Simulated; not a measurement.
# MgRh2O4 (Fd-3m): V_Rh, q = +1, part 2 of 2

One charge state (+1) of a vacancy in MgRh2O4 (Fd-3m), run in a cell of 56 host atoms with 1 Rh taken out.

Plane-wave PAW DFT, PBEsol; relaxation and single points of a defect supercell at fixed charge in a uniform background.

So far: Set-up; Relaxation, PBEsol.

### 3. Single point on the relaxed structure

Level of this step: plane-wave PAW DFT, PBEsol; single point of a charged defect supercell on the structure relaxed with PBEsol.

This run also reports how far each state near the gap is spread, and the spin density at the nuclei.

Contents of qp1_M2.point/input.yaml:

```yaml
crystal:
  checkpoint: "../qp1_M2.relax.run"
  host: checkpoint
total_charge: 1
basis:
  ecutwfc: 420
  xc_grid: 2
hamiltonian:
  xc: pbesol
kpoints:
  mp_grid: { grid: [1, 1, 1] }
magnetization:
  spin_polarized: true
  initial_magnetization: 2
  spin_locking: { lock_magnetization: hard }
scf:
  occupations: { method: fermi_dirac, width: 0.01 }
  max_iter: 60
output:
  forces: true
  eigenvalues: true
  charged_corrections:
    epsilon: 7.23
    static_epsilon: 10.77
    defect_position: [0.375, 0.125, 0.375]
  eigenstates: { localisation: true }
  populations: true
  efg: {}
checkpoint:
  read: "../qp1_M2.relax.run"
  write: "../qp1_M2.point.run"
  compress: false
  write_wavefunctions: false
  write_every: 100000
```

The run is started by

```sh
$ dft run input.yaml --threads 4 --pin off --max-ram 6594MiB --backend cpu --events-out ev --progress --plain --runs-dir out
```

Numbers of over 12 decimals in the logs are rounded to 6 here.

What it wrote:

```text
[...]
crystal.checkpoint: the structure is that of <dir>, a `relax` run, at its step 12: its result, under pbesol at a charge of 1 e; 55 atoms read, 0 with a starting moment; crystal.structure_sha256 for this input is
Rh: output.efg is read without spin–orbit coupling, which moves field gradients at and beside such atoms by some per cent and up to a factor of two; PAW files take it under magnetization.noncollinear and magnetization.spin_orbit
[...]
Crystal: 55 atoms, lattice volume = 619.914 Å³
Basis set: ecut = 420 eV, 12149 PW (Γ), exchange–correlation on 120×120×120 points (8 copies of the dense FFT grid, shifted against one another)
Bands: 319, of which v1, the nominal top of the filled ones, is band 263 counted from 1 (262 counted from 0)
Symmetry: 1 space group operations
[...]
k-points: 1
[...]
Stability of the state it starts from, as read at its close in the collinear treatment: not read negative (Ritz values of 1 − χ₀K, real part plus size of imaginary part, from 0.96 to 1.0, by its mixing steps under no symmetry); [...]
Starting moments: Σ|m| = 2 μB on 55 of 55 sites; this step starts from the density that it was given
[...]
iter 1 solved again at ethr=6.10e-8 eV; its pass at ethr=3.10e-3 eV (dr2=3.21e-4 eV) is discarded
[...]
SCF iter  10: F=-128324.796495 eV  HF=-128324.796495 eV  |F-HF|=4.74e-9  |Δ(HF+E_count)|=  8.15e-10  Δρ=6.30e-7 (↑3.59e-7 ↓6.30e-7)  dr2=7.35e-9  dr2_m=4.32e-10  M=2.000 μB ∫|m|=2.147 μB  ethr=4.27e-12  ⟨swp⟩=2.0  Hψ=1168  notcnv=0
SCF 1 converged in 10 iterations: F = -128324.796495 eV  dr2 = 7.35e-9
[...]
SCF converged after 10 iterations
[...]
Magnetization: 2.0000 μB (264.0000 up, 262.0000 down)
Absolute magnetization: 2.0961 μB (∫|ρ↑−ρ↓|, with the PAW one-centre terms)
[...]
Per-site moments (μB) at R_I (Å): [(0.000106524, 0.810407), (0.000450441, 0.815702), (0.000450266, 0.815741), [... 52 left out ...]
Free energy (F): -128324.796495 eV
[...]
Internal energy: -128324.793689 eV  (E = F + TS)
E sigma→0 (E₀):  -128324.795092 eV
Entropy (-TS):   -0.002806 eV (-0.051 meV/atom)
Fermi energy:    11.427615 (↑ 11.614704, ↓ 11.401253) eV
[...]
--- Forces (eV/Å), atoms counted from 1 ---
  atom   1  Mg    -0.00173789     0.00107983     0.00097327
  atom   2  Mg     0.00011858     0.00003511     0.00059174
  [... 6 atoms left out ...]
  atom   9  Rh     0.00281220     0.00487699    -0.00044882
  [... 6 atoms left out ...]
  atom  16  Rh     0.00181444    -0.00185970     0.00357489
  [... 2 atoms left out ...]
  atom  19  Rh    -0.00218810     0.00165812     0.00283060
  atom  20  Rh    -0.00324647    -0.00394687     0.00059058
  [... 7 atoms left out ...]
  atom  28  O     -0.00122585     0.00102014    -0.00128793
  [... 3 atoms left out ...]
  atom  32  O     -0.00047371     0.00041017    -0.00003839
  [... 3 atoms left out ...]
  atom  36  O     -0.00191096     0.00097814     0.00120097
  [... 4 atoms left out ...]
  atom  41  O     -0.00014448    -0.00057933    -0.00125200
  [... 2 atoms left out ...]
  atom  44  O      0.00300198    -0.00276292     0.00011781
  [... 9 atoms left out ...]
  atom  54  O      0.00036783    -0.00001667    -0.00096918
  [... 1 atom left out ...]
  max |Σ_I F_I| component: 1.39e-5 eV/Å
--- PAW observables at the nuclei: V_zz in 10²¹ V/m², potentials from the cell's mean, atoms counted from 1 ---
  [... 16 lines on atoms farther from the defect left out ...]
  atom   9  Rh V_zz =    -6.642479   η = 0.0790   by run symmetry: allowed
            electrostatic potential = -7016.989555 V   contact ρ = 788664.628111 e/Å³   contact ρ_s (e/Å³): all electrons -0.172040, valence +0.051824
  [... 12 lines on atoms farther from the defect left out ...]
  atom  16  Rh V_zz =    -6.453348   η = 0.0170   by run symmetry: allowed
[...]
atom  19  Rh V_zz =    -6.633050   η = 0.0850   by run symmetry: allowed
[...]
atom  20  Rh V_zz =    -6.628872   η = 0.0746   by run symmetry: allowed
[...]
atom  28  O  V_zz =    -5.534979   η = 0.8678   by run symmetry: allowed
[...]
atom  32  O  V_zz =    -5.519245   η = 0.8678   by run symmetry: allowed
[...]
atom  36  O  V_zz =    -5.493047   η = 0.8574   by run symmetry: allowed
[...]
atom  41  O  V_zz =    -5.541940   η = 0.8405   by run symmetry: allowed
[...]
atom  44  O  V_zz =    -5.897845   η = 0.8618   by run symmetry: allowed
[...]
atom  54  O  V_zz =    -5.546035   η = 0.8392   by run symmetry: allowed
[...]
--- Charged-cell corrections in eV (Makov–Payne, q = +1.000 e, ε = 7.230 of the electrons, 10.770 with the ions) ---
[...]
E_corr1          = +0.331369  (monopole, q²α_M/2εL)
  F Makov-Payne    = n/a  (the rows are of the electrons' constant alone; dft place-levels tells what screens the charge)
[...]
--- Band table (eV) ---
[...]
--- Löwdin populations: 55 sites ---
  site symbol       q [e]    m [muB]
     0     Mg      8.3970    -0.0008
     1     Mg      8.3996    -0.0006
  [... 6 atoms left out ...]
     8     Rh     15.8631     0.1099
  [... 6 atoms left out ...]
    15     Rh     15.8646     0.1071
  [... 2 atoms left out ...]
    18     Rh     15.8629     0.1088
    19     Rh     15.8632     0.1106
  [... 7 atoms left out ...]
    27      O      6.7743     0.0552
  [... 3 atoms left out ...]
    31      O      6.7739     0.0553
  [... 3 atoms left out ...]
    35      O      6.7717     0.0567
  [... 4 atoms left out ...]
    40      O      6.7708     0.0597
  [... 2 atoms left out ...]
    43      O      6.7790     0.0552
  [... 9 atoms left out ...]
    53      O      6.7707     0.0597
  [... 1 atom left out ...]
  spilling = 0.004438 (of n_electrons = 526.000000)
```

Wall time 18 s (4 threads of Arm Neoverse V2, shared host); peak memory 1.4 GiB; 69 s of CPU time.

From eigenstates.tsv, first k-point; energies on the run's zero. The participation number counts the atoms that a state is spread over, of 55; bands count from 0.

```
spin  band  energy (eV)  occupation  participation  largest share on  share
down   256       11.265        1.00           25.4              Rh17   0.08
down   257       11.282        1.00           22.2              Rh16   0.09
down   258       11.321        1.00           18.9              Rh23   0.12
down   259       11.331        1.00           13.6              Rh23   0.17
down   260       11.350        0.99           15.6              Rh17   0.12
down   261       11.363        0.98           17.7              Rh15   0.13
down   262       11.437        0.03           20.1              Rh14   0.09
down   263       11.594        0.00           14.0              Rh19   0.11
down   264       11.976        0.00           16.3              Rh19   0.09
down   265       12.495        0.00           29.4              Rh17   0.07
down   266       12.514        0.00           25.7              Rh14   0.09
  up   258       11.277        1.00           15.1              Rh23   0.16
  up   259       11.284        1.00           13.5              Rh12   0.16
  up   260       11.303        1.00           15.1              Rh17   0.13
  up   261       11.321        1.00           18.0              Rh15   0.11
  up   262       11.325        1.00           21.4              Rh15   0.08
  up   263       11.419        1.00           14.4              Rh19   0.11
  up   264       11.811        0.00           16.2              Rh19   0.08
  up   265       12.462        0.00           29.2              Rh17   0.07
  up   266       12.475        0.00           26.1              Rh14   0.08
  up   267       12.609        0.00           28.2              Rh11   0.08
  up   268       12.621        0.00           29.2              Rh21   0.07
```

Under PBEsol at the zone centre alone, the highest filled state is spin up, spread over 14 of 55 atoms, and the lowest empty one, 0.02 eV above it, is spin down, spread over 20 of 55 atoms.

Löwdin populations of the atoms near the centre, and their excess over far atoms of the same element, which can also hold differences between inequivalent host sites (the log counts sites from 0):

```
atom  distance from the centre (Å)  electrons  excess
 O28                          2.26      6.774  -0.028
 O32                          2.26      6.774  -0.029
 O36                          2.26      6.772  -0.031
 O41                          2.27      6.771  -0.032
 O54                          2.27      6.771  -0.032
 O44                          2.27      6.779  -0.024
Rh16                          2.98     15.865  -0.119
Rh20                          2.98     15.863  -0.121
```

The largest moments in the atoms' spheres: Rh22 0.10, Rh10 0.10, Rh20 0.10, Rh9 0.10, Rh19 0.10, Rh16 0.09 μB.

Isotropic hyperfine couplings from the contact spin densities (Fermi contact term with core polarisation, no dipolar part), the largest:

```
atom  isotope  distance from the centre (Å)  contact spin density (e/Å³)  A (MHz)
Rh21    103Rh                          5.22                       -0.238      2.5
Rh11    103Rh                          5.22                       -0.233      2.4
Rh14    103Rh                          6.01                       -0.210      2.2
Rh13    103Rh                          6.01                       -0.207      2.2
Rh16    103Rh                          2.98                       -0.189      2.0
Rh10    103Rh                          3.00                       -0.188      2.0
Rh22    103Rh                          3.00                       -0.188      2.0
Rh17    103Rh                          5.22                       -0.179      1.9
Rh20    103Rh                          2.98                       -0.174      1.8
Rh18    103Rh                          5.22                       -0.173      1.8
```

From the caveats of place-levels on the PBEsol run of this state at the zone centre alone, each cut to its opening words:

- charge +1 (2 μB): how wide its charge is, is not read beside other atoms or cores, and a band state would take no correction
- charge +1 (2 μB): its only k-point is the zone centre, where a defect's energies can be off by tenths of an eV or more
- charge +1 (2 μB): a band-filling correction moves a carrier to the host's band edge, which changes its energy by -0.129 eV
- charge +1 (2 μB): its alignment with the host at atomic sites is doubtful: the mean over the far sites moves by +0.1427 eV from their farther parts to their nearer, more than [...]
- charge +1 (2 μB): its displacements don't fall off away from the defect: farther atoms stand 0.018 Å off the host's places
- charge +1 (2 μB): its moments are held at its close (magnetization.spin_locking), by a field of 0.009 eV a Bohr magneton, and its energy and levels are of the state that this [...]
- charge +1 (2 μB): flagged: stability check not made

### 4. Outcome

```
charge                                                                 : +1
total moment                                                           : 2.00 μB, locked in the input
energy gained in the first finished relaxation of this state as set up : 2.89 eV, from the randomly displaced start
largest displacement from the ideal sites                              : 0.25 Å
atoms nearest to the centre                                            : O 2.26, O 2.26, O 2.26, O 2.27, O 2.27, O 2.27 Å
highest filled state at the first k-point                              : spin up, spread over 14 of 55 atoms
lowest empty state at the first k-point                                : 0.02 eV above it, spin down, spread over 20 of 55 atoms
largest moment in an atom's sphere                                     : 0.10 μB on Rh22; 5 others come within a tenth of that
```

What this shows: At charge +1 the cell relaxes by 2.89 eV from its start (a figure that depends in part on that start) in its first finished relaxation; after the last one (PBEsol) atoms stand up to 0.25 Å from the ideal sites; at the first k-point the highest filled state is spread over 14 of 55 atoms and the lowest empty one lies 0.02 eV above it. place-levels (PBEsol) holds charge +1 at 2 μB (lowest) and 0 μB (0.04 eV over the lowest), and puts (+1/0) at 0.00 eV (with band filling) above the valence top, with a gap of 1.05 eV. The energy fell by 2.887 eV from the randomly displaced start; against the sites as typed, O44 ends farthest off, by 0.25 Å, once the mean shift is taken out. Under PBEsol at the zone centre alone, the place-levels run that reads this state adds a band-filling term of -0.13 eV, which it does where it finds carriers beyond a band edge of the host. Under PBEsol the spin or a carrier reads as spread out; as far as it is, those hyperfine couplings shrink as the cell grows and aren't those of a centre alone. Limits: sampling at the zone centre alone can move energies of charged and open-shell states by tenths of an eV or more in cells of this size; the images are only 8.5 Å apart; PBEsol makes the gap too small and tends to spread out bound carriers; spin–orbit coupling, which can matter with heavy atoms, is left out.

[Logs are printed without paths, hosts, clocks, repeated set-up lines and the standing remarks that a program may print on its own settings, such as how far it seeks lower states.]

[Hosts, paths, dates, database ids (printed as entryN), source tags and the programs' standing remarks are cut or masked in the printed files.]

[A defect's name tells the site on which it was built; relaxed atoms can leave that site.]

[For some hosts the program warned that the k-mesh of the response run may be too coarse for force constants and the static dielectric constant; such warnings are not shown here.]
